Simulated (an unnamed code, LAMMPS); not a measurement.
**What do other settings change for glassy 58SiO2-12Al2O3-15Na2O-15K2O (mol %) (84 atoms)?**

Density of this cell: 2.56 g/cm³. The cell holds 84 atoms: 15 Si, 6 Al, 8 Na, 8 K and 47 O. Cell: a = 10.593 Å, b = 10.593 Å, c = 10.593 Å, α = 90.0°, β = 90.0°, γ = 90.0°. 84 atoms (15 Si, 6 Al, 8 Na, 8 K, 47 O) placed at random at 2.53 g/cm³, melted at 4000 K for 10 ps at fixed volume with the Morse and Coulomb pair potential with partial charges (Pedone, Malavasi, Menziani, Cormack and Segre, J. Phys. Chem. B 110, 11780 (2006)). Quenched from 4000 K to 300 K at 30 K/ps and fixed volume, held 10 ps at zero pressure.

Geometry: as built.

Reference run: Kohn-Sham DFT, PBE, PAW (set soft_2), plane waves (unnamed code), cutoff 420 eV, Γ point, fixed occupations.

```
r.m.s. force component                           : 1.229 eV/Å
pressure                                         : 6.339 GPa
gap (highest filled to lowest empty level) : 2.608 eV
SCF cycles                                       : 10
time                                             : 19 s on 4 threads of Arm Neoverse V1, shared host
```

**Question.** The same geometry is run again with each of these changes. How far do the results move, and how long does each run take?
- functional HSE06
- cutoff 500 eV
- cutoff 200 eV
- dispersion D4
- support functions low
- accuracy high
- k-mesh 2×2×2
- functional r2SCAN (500 eV)

Differences are against the plane-wave reference (Kohn-Sham DFT, PBE, PAW (set soft_2), plane waves), whose r.m.s. force component is 1.23 eV/Å. Energies are set beside the reference only for runs with its functional, potentials and electron count. The program adds a Pulay correction for the finite basis to its stress, so pressure follows the cutoff otherwise than in a code without one. Times are for 4 threads of Arm Neoverse V1, shared host. The reference's time includes ELF and grids, which some other runs skip.

```tsv
run	Δ force, r.m.s. (meV/Å)	share of r.m.s. force (%)	Δ energy (meV/atom)	Δ pressure (GPa)	Δ gap (eV)	cycles	time	host memory (GiB)
reference	-	-	-	-	-	10	19 s	1.4
functional HSE06	174	14.1	-	-3.79	1.47	16	4.4 min	3.4
cutoff 500 eV	0.539	0.0439	-3.04	0.0136	8.0e-4	10	23 s	1.8
cutoff 200 eV	320	26.0	4041	2.63	-0.204	11	8.7 s	0.68
dispersion D4	13.9	1.13	-	-1.58	0	10	19 s	1.4
support functions low	0.674	0.0549	-4.40	0.0057	8.0e-4	13	2.4 min	2.7
accuracy high	0.012	0.001	0	0	1.0e-4	12	21 s	1.5
k-mesh 2×2×2	3.91	0.318	-1.29	0.0083	-0.0012	10	3.4 min	7.2
functional r2SCAN (500 eV)	141	11.5	-	-3.96	0.430	10	51 s	3.1
```

Among the changes of functional, dispersion, potentials or spin set against this reference, functional HSE06 moves the forces most, by 174 meV/Å r.m.s. (14 %). Among numerical settings the force difference runs from 0.012 meV/Å (accuracy high) to 320 meV/Å (cutoff 200 eV). At 84 atoms the run with support functions low takes roughly 7.6 times the time of plane waves (whose run also made extra analyses, so the like-for-like ratio is larger), in 13 SCF cycles against 10. Differences between support functions and plane waves include what basis error the plane-wave run still has. The gap changes by +1.47 eV with HSE06. 

[Logs are printed without paths, hosts, clocks, repeated set-up lines and the standing remarks that a program may print on its own settings, such as how far it seeks lower states.]

[Hosts, paths, dates, database ids (printed as entryN), source tags and the programs' standing remarks are cut or masked in the printed files.]
